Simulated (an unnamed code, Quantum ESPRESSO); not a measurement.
# MgB2 (P6/mmm): zone-centre phonons

Aim: the zone-centre modes of MgB2 (P6/mmm).

Main program and level: Quantum ESPRESSO 7.5; DFT LDA, scalar-relativistic, plane waves, PseudoDojo norm-conserving pseudopotentials.

**Measured values to reproduce.**

For MgB2, AlB2-type hexagonal (polycrystalline, reacted from the elements at 850 C in Ta capsules), “MgB2 under pressure: phonon calculations, Raman spectroscopy, and optical reflectance” (2001, arxiv:cond-mat/0105402) gives, by x-ray powder diffraction: lattice constant a 308.63 ± 0.03 pm; lattice constant c 352.34 ± 0.03 pm.

“Multi-Gap Superconductivity in MgB2: Magneto-Raman Spectroscopy” (2007, arxiv:0710.2801) quotes from earlier work for MgB2, hexagonal AlB2-type (single crystals, earlier experiments, 300 K): Raman mode (E2g boron stretching mode at Gamma) about 635 cm⁻¹ [Rounded summary of several literature measurements; very broad, strongly anharmonic line …].

## 1. The starting structure

The structure is hexagonal, space group P6/mmm (No. 191). The conventional cell has a = 3.085 Å, b = 3.085 Å, c = 3.523 Å, α = 90.00°, β = 90.00°, γ = 120.00°. Nearest to Mg lie 12 B at 2.51 Å. B has 3 B at 1.78 Å and 6 Mg at 2.51 Å nearest. Farther neighbours are not listed.

Coordinates:

```
Mg B
1.0
     3.08500    0.00000    0.00000
    -1.54250    2.67169    0.00000
     0.00000    0.00000    3.52300
Mg B
1 2
Direct
  0.00000 0.00000 0.00000
  0.33333 0.66667 0.50000
  0.66667 0.33333 0.50000
```

## 2. A first look

A cheap run with smearing and empty bands tells whether the crystal has a gap, which decides between fixed occupations and smearing later on.

The input, probe.in:

```
&CONTROL
  calculation = 'scf'
  prefix      = 'x'
  outdir      = './tmp'
  pseudo_dir  = './pseudo'
  tprnfor     = .true.
  tstress     = .true.
  verbosity   = 'high'
/
&SYSTEM
  ibrav       = 4
  celldm(1)   = 5.82980509
  celldm(3)   = 1.14197731
  nat         = 3
  ntyp        = 2
  ecutwfc     = 84.0
  occupations = 'smearing'
  smearing    = 'gaussian'
  degauss     = 0.01
/
&ELECTRONS
  conv_thr         = 1.0d-07
  mixing_beta      = 0.7
  electron_maxstep = 100
/
ATOMIC_SPECIES
 Mg     24.3050  Mg.upf
 B      10.8100  B.upf
ATOMIC_POSITIONS crystal
 Mg     0.000000000   0.000000000   0.000000000
 B      0.333333330   0.666666670   0.500000000
 B      0.666666670   0.333333330   0.500000000
K_POINTS automatic
 6 6 6 0 0 0
```

Launch:

```console
OMP_NUM_THREADS=1 mpirun -n 8 pw.x -nk 8 -in probe.in > probe.out
```

The program printed:

```text
[banners, grids, parts of the stress and lines that vanish by symmetry left out]
Program PWSCF v.7.5
     bravais-lattice index     =            4
     lattice parameter (alat)  =       5.8298  a.u.
[...]
kinetic-energy cutoff     =      84.0000  Ry
     charge density cutoff     =     336.0000  Ry
     scf convergence threshold =      1.0E-07
[...]
Exchange-correlation= SLA  PW   NOGX NOGC
                           (   1   4   0   0   0   0   0)
[...]
24 Sym. Ops., with inversion, found
[...]
(     0          1          0      )
                  (     0          0          1      )
[...]
(  0.0000000  1.0000000  0.0000000 )
                  (  0.0000000  0.0000000  1.0000000 )
[...]
(     0         -1          0      )
                  (     0          0          1      )
[...]
(    -1          0          0      )
                  (     0          0          1      )
[...]
( -0.8660254 -0.5000000  0.0000000 )
                  (  0.0000000  0.0000000  1.0000000 )
[...]
number of k points=    28  Gaussian smearing, width (Ry)=  0.0100
[...]
End of self-consistent calculation
[...]
the Fermi energy is     9.0491 ev
!    total energy              =    -130.42150399 Ry
[...]
convergence has been achieved in   6 iterations
[...]
atom    1 type  1   force =    -0.00000000   -0.00000000   -0.00000000
     atom    2 type  2   force =     0.00000000   -0.00000000    0.00000000
     atom    3 type  2   force =     0.00000000    0.00000000   -0.00000000
[...]
Total force =     0.000000     Total SCF correction =     0.000000
[...]
total   stress  (Ry/bohr**3)                   (kbar)     P=      -72.85
[...]
XML data file, charge density, pseudopotentials, collected wavefunctions

   JOB DONE.
```

The job ended after 6.2 s (8 MPI ranks of Intel Xeon at 2.70GHz, shared host).

This step gave:

| Quantity | Value |
| --- | --- |
| volume per atom | 9.679 Å³ |
| pressure | -7.285 GPa |
| gap on the k-mesh | 0 eV |

No gap opens on this mesh, so smearing is kept; the start stands at -7.3 GPa.

## 3. Relaxation

The harmonic expansion starts where the forces on the atoms vanish, and stress shifts the frequencies, so cell and atoms are relaxed with tight thresholds.

The input, relax.in:

```
&CONTROL
  calculation   = 'vc-relax'
  prefix        = 'x'
  outdir        = './tmp'
  pseudo_dir    = './pseudo'
  tprnfor       = .true.
  tstress       = .true.
  forc_conv_thr = 2.0d-05
  etot_conv_thr = 1.0d-07
  nstep         = 40
/
&SYSTEM
  ibrav       = 4
  celldm(1)   = 5.82980509
  celldm(3)   = 1.14197731
  nat         = 3
  ntyp        = 2
  ecutwfc     = 84.0
  occupations = 'smearing'
  smearing    = 'mv'
  degauss     = 0.02
/
&ELECTRONS
  conv_thr         = 1.0d-11
  mixing_beta      = 0.7
  electron_maxstep = 100
/
&IONS
/
&CELL
  press_conv_thr = 0.2
/
ATOMIC_SPECIES
 Mg     24.3050  Mg.upf
 B      10.8100  B.upf
ATOMIC_POSITIONS crystal
 Mg     0.000000000   0.000000000   0.000000000
 B      0.333333330   0.666666670   0.500000000
 B      0.666666670   0.333333330   0.500000000
K_POINTS automatic
 15 15 12 0 0 0
```

Launch:

```console
OMP_NUM_THREADS=1 mpirun -n 8 pw.x -nk 8 -in relax.in > relax.out
```

The program printed:

```text
[banners, grids, parts of the stress and lines that vanish by symmetry left out]
[banner, memory and clock lines left out]
Program PWSCF v.7.5

[...]
kinetic-energy cutoff     =      84.0000  Ry
     charge density cutoff     =     336.0000  Ry
     scf convergence threshold =      1.0E-11
[...]
energy convergence thresh.=      1.0E-07
     force convergence thresh. =      2.0E-05
     press convergence thresh. =      2.0E-01
     Exchange-correlation= SLA  PW   NOGX NOGC
                           (   1   4   0   0   0   0   0)
[...]
24 Sym. Ops., with inversion, found
[...]
number of k points=   189  Marzari-Vanderbilt smearing, width (Ry)=  0.0200
[...]
End of self-consistent calculation
[...]
the Fermi energy is     8.9443 ev
!    total energy              =    -130.42078518 Ry
[...]
convergence has been achieved in   9 iterations
[...]
atom    1 type  1   force =    -0.00000000    0.00000000    0.00000000
     atom    2 type  2   force =    -0.00000000   -0.00000000    0.00000000
     atom    3 type  2   force =     0.00000000    0.00000000   -0.00000000
     Total force =     0.000000     Total SCF correction =     0.000000
[...]
total   stress  (Ry/bohr**3)                   (kbar)     P=      -73.88
[...]
number of bfgs steps    =   0
[...]
CELL_PARAMETERS (alat=  5.82980509)
[...]
ATOMIC_POSITIONS (crystal)
Mg              -0.0000000000        0.0000000000       -0.0000000000
B                0.3333333300        0.6666666700        0.5000000000
B                0.6666666700        0.3333333300        0.5000000000
[...]
New effective cutoffs (rho, wfc):  344.87   86.38
[...]
End of self-consistent calculation
[...]
the Fermi energy is     9.3668 ev
!    total energy              =    -130.42308623 Ry
[...]
convergence has been achieved in   6 iterations
[...]
atom    1 type  1   force =     0.00000000    0.00000000   -0.00000000
     atom    2 type  2   force =    -0.00000000    0.00000000   -0.00000000
     atom    3 type  2   force =    -0.00000000    0.00000000    0.00000000
     Total force =     0.000000     Total SCF correction =     0.000000
[...]
total   stress  (Ry/bohr**3)                   (kbar)     P=      -16.39
[...]
number of bfgs steps    =   1
[...]
CELL_PARAMETERS (alat=  5.82980509)
[...]
ATOMIC_POSITIONS (crystal)
Mg              -0.0000000000        0.0000000000       -0.0000000000
[...]
New effective cutoffs (rho, wfc):  347.02   86.88
[...]
End of self-consistent calculation
[...]
the Fermi energy is     9.4895 ev
!    total energy              =    -130.42322140 Ry
[...]
convergence has been achieved in   7 iterations
[...]
atom    1 type  1   force =    -0.00000000   -0.00000000    0.00000000
     atom    2 type  2   force =     0.00000000    0.00000000   -0.00000000
     atom    3 type  2   force =    -0.00000000   -0.00000000    0.00000000
     Total force =     0.000000     Total SCF correction =     0.000000
[...]
total   stress  (Ry/bohr**3)                   (kbar)     P=        0.21
[...]
number of bfgs steps    =   2
[...]
CELL_PARAMETERS (alat=  5.82980509)
[...]
ATOMIC_POSITIONS (crystal)
[...]
New effective cutoffs (rho, wfc):  347.01   86.88
[...]
End of self-consistent calculation
[...]
the Fermi energy is     9.4994 ev
!    total energy              =    -130.42323699 Ry
[...]
convergence has been achieved in   6 iterations
[...]
atom    1 type  1   force =     0.00000000    0.00000000    0.00000000
     atom    2 type  2   force =     0.00000000    0.00000000   -0.00000000
     atom    3 type  2   force =    -0.00000000   -0.00000000    0.00000000
     Total force =     0.000000     Total SCF correction =     0.000000
[...]
total   stress  (Ry/bohr**3)                   (kbar)     P=        0.82
[...]
number of bfgs steps    =   3
[...]
CELL_PARAMETERS (alat=  5.82980509)
[...]
ATOMIC_POSITIONS (crystal)
[...]
New effective cutoffs (rho, wfc):  347.87   87.11
[...]
End of self-consistent calculation
[...]
the Fermi energy is     9.4995 ev
!    total energy              =    -130.42324175 Ry
[...]
convergence has been achieved in   6 iterations
[...]
atom    1 type  1   force =     0.00000000    0.00000000   -0.00000000
     atom    2 type  2   force =     0.00000000   -0.00000000    0.00000000
     atom    3 type  2   force =     0.00000000    0.00000000   -0.00000000
     Total force =     0.000000     Total SCF correction =     0.000000
[...]
total   stress  (Ry/bohr**3)                   (kbar)     P=        0.09
[...]
number of bfgs steps    =   4
[...]
small trust_radius: resetting bfgs history
[...]
CELL_PARAMETERS (alat=  5.82980509)
[...]
ATOMIC_POSITIONS (crystal)
[...]
New effective cutoffs (rho, wfc):  347.87   87.11
[...]
End of self-consistent calculation
[...]
the Fermi energy is     9.4990 ev
!    total energy              =    -130.42324176 Ry
[...]
convergence has been achieved in   4 iterations
[...]
atom    1 type  1   force =    -0.00000000    0.00000000   -0.00000000
     atom    2 type  2   force =     0.00000000    0.00000000    0.00000000
     atom    3 type  2   force =    -0.00000000    0.00000000   -0.00000000
     Total force =     0.000000     Total SCF correction =     0.000000
[...]
total   stress  (Ry/bohr**3)                   (kbar)     P=        0.01
[...]
bfgs converged in   6 scf cycles and   5 bfgs steps
[...]
End of BFGS Geometry Optimization
     Final enthalpy           =    -130.4232417580 Ry
     File ./tmp/x.bfgs deleted, as requested
[...]
CELL_PARAMETERS (alat=  5.82980509)
[...]
ATOMIC_POSITIONS (crystal)
[...]
B                0.3333333300        0.6666666700        0.5000000000
B                0.6666666700        0.3333333300        0.5000000000
[...]
Final scf calculation at the relaxed structure.
[...]
kinetic-energy cutoff     =      84.0000  Ry
     charge density cutoff     =     336.0000  Ry
     scf convergence threshold =      1.0E-13
[...]
press convergence thresh. =      2.0E-01
     Exchange-correlation= SLA  PW   NOGX NOGC
                           (   1   4   0   0   0   0   0)
[...]
24 Sym. Ops., with inversion, found
[...]
number of k points=   189  Marzari-Vanderbilt smearing, width (Ry)=  0.0200
[...]
c_bands:  1 eigenvalues not converged
     c_bands:  1 eigenvalues not converged
[...]
End of self-consistent calculation
[...]
the Fermi energy is     9.4990 ev
!    total energy              =    -130.42322714 Ry
[...]
convergence has been achieved in  10 iterations
[...]
atom    1 type  1   force =    -0.00000000   -0.00000000    0.00000000
     atom    2 type  2   force =    -0.00000000   -0.00000000   -0.00000000
     atom    3 type  2   force =     0.00000000    0.00000000    0.00000000
     Total force =     0.000000     Total SCF correction =     0.000000
[...]
total   stress  (Ry/bohr**3)                   (kbar)     P=       -0.24
[...]
XML data file, charge density, pseudopotentials, collected wavefunctions
```

Elapsed: 81 s, on 8 MPI ranks; 11 min of CPU time.

Step by step:

```
step  energy less that of the first step (eV)  largest force (eV/Å)  pressure (GPa)  volume (Å³)
   1                                   0.0000                0.0000           -7.39        29.04
   2                                  -0.0313                0.0000           -1.64        27.96
   3                                  -0.0331                0.0000            0.02        27.65
   4                                  -0.0334                0.0000            0.08        27.63
   5                                  -0.0334                0.0000            0.01        27.63
   6                                  -0.0334                0.0000            0.00        27.63
   7                                  -0.0332                0.0000           -0.02        27.63
```

```
conventional cell, symmetrised  before  after  change
                         a (Å)   3.085  3.037  -1.6 %
                         b (Å)   3.085  3.037  -1.6 %
                         c (Å)   3.523  3.459  -1.8 %
              volume (Å³/atom)    9.68   9.21  -4.9 %
```

Final coordinates:

```
CELL_PARAMETERS angstrom
3.03667 0.00000 0.00000
-1.51833 2.62983 0.00000
0.00000 0.00000 3.45939
ATOMIC_POSITIONS crystal
Mg 0.00000 0.00000 0.00000
B 0.33333 0.66667 0.50000
B 0.66667 0.33333 0.50000
```

The last row of the table of steps is pw.x's closing run on a basis chosen anew for the final cell, so its energy can jump.

This step gave:

- volume per atom: 9.209 Å³
- pressure: -0.02433 GPa

The volume changes by -4.9 % from the cell with which this run began.

## 4. Self-consistent run for the response

Perturbation theory inherits every error of the wavefunctions, so the threshold is set near the limit of the arithmetic. Smearing stays on, as the first look found no gap above 0.3 eV.

The input, scf.in:

```
&CONTROL
  calculation = 'scf'
  prefix      = 'x'
  outdir      = './tmp'
  pseudo_dir  = './pseudo'
  tprnfor     = .true.
  tstress     = .true.
/
&SYSTEM
  ibrav       = 4
  celldm(1)   = 5.73846751
  celldm(3)   = 1.13920781
  nat         = 3
  ntyp        = 2
  ecutwfc     = 84.0
  occupations = 'smearing'
  smearing    = 'mv'
  degauss     = 0.02
/
&ELECTRONS
  conv_thr         = 1.0d-12
  mixing_beta      = 0.7
  electron_maxstep = 100
/
ATOMIC_SPECIES
 Mg     24.3050  Mg.upf
 B      10.8100  B.upf
ATOMIC_POSITIONS crystal
 Mg     0.000000000   0.000000000   0.000000000
 B      0.333333333   0.666666667   0.500000000
 B      0.666666667   0.333333333   0.500000000
K_POINTS automatic
 15 15 12 0 0 0
```

Launch:

```console
OMP_NUM_THREADS=1 mpirun -n 8 pw.x -nk 8 -in scf.in > scf.out
```

The program printed:

```text
[banners, grids, parts of the stress and lines that vanish by symmetry left out]
[banner, memory and clock lines left out]
Program PWSCF v.7.5

[...]
kinetic-energy cutoff     =      84.0000  Ry
     charge density cutoff     =     336.0000  Ry
     scf convergence threshold =      1.0E-12
[...]
Exchange-correlation= SLA  PW   NOGX NOGC
                           (   1   4   0   0   0   0   0)
[...]
24 Sym. Ops., with inversion, found
[...]
number of k points=   189  Marzari-Vanderbilt smearing, width (Ry)=  0.0200
[...]
End of self-consistent calculation
[...]
the Fermi energy is     9.4990 ev
!    total energy              =    -130.42322715 Ry
[...]
convergence has been achieved in   9 iterations
[...]
atom    1 type  1   force =     0.00000000    0.00000000   -0.00000000
     atom    2 type  2   force =     0.00000000    0.00000000    0.00000000
     atom    3 type  2   force =     0.00000000    0.00000000   -0.00000000
     Total force =     0.000000     Total SCF correction =     0.000000
[...]
total   stress  (Ry/bohr**3)                   (kbar)     P=       -0.24
[...]
XML data file, charge density, pseudopotentials, collected wavefunctions
```

Wall time 17 s (8 MPI ranks).

Read from the output:

```
pressure : -0.02367 GPa
```

The cell stands at -0.024 GPa, close enough for phonons.

(Continued in part 2 of 3.)

[Host names and launcher messages were left out of these logs when they were recorded.]

[Logs are printed without paths, hosts, clocks, repeated set-up lines and the standing remarks that a program may print on its own settings, such as how far it seeks lower states.]

[Hosts, paths, dates, database ids (printed as entryN), source tags and the programs' standing remarks are cut or masked in the printed files.]
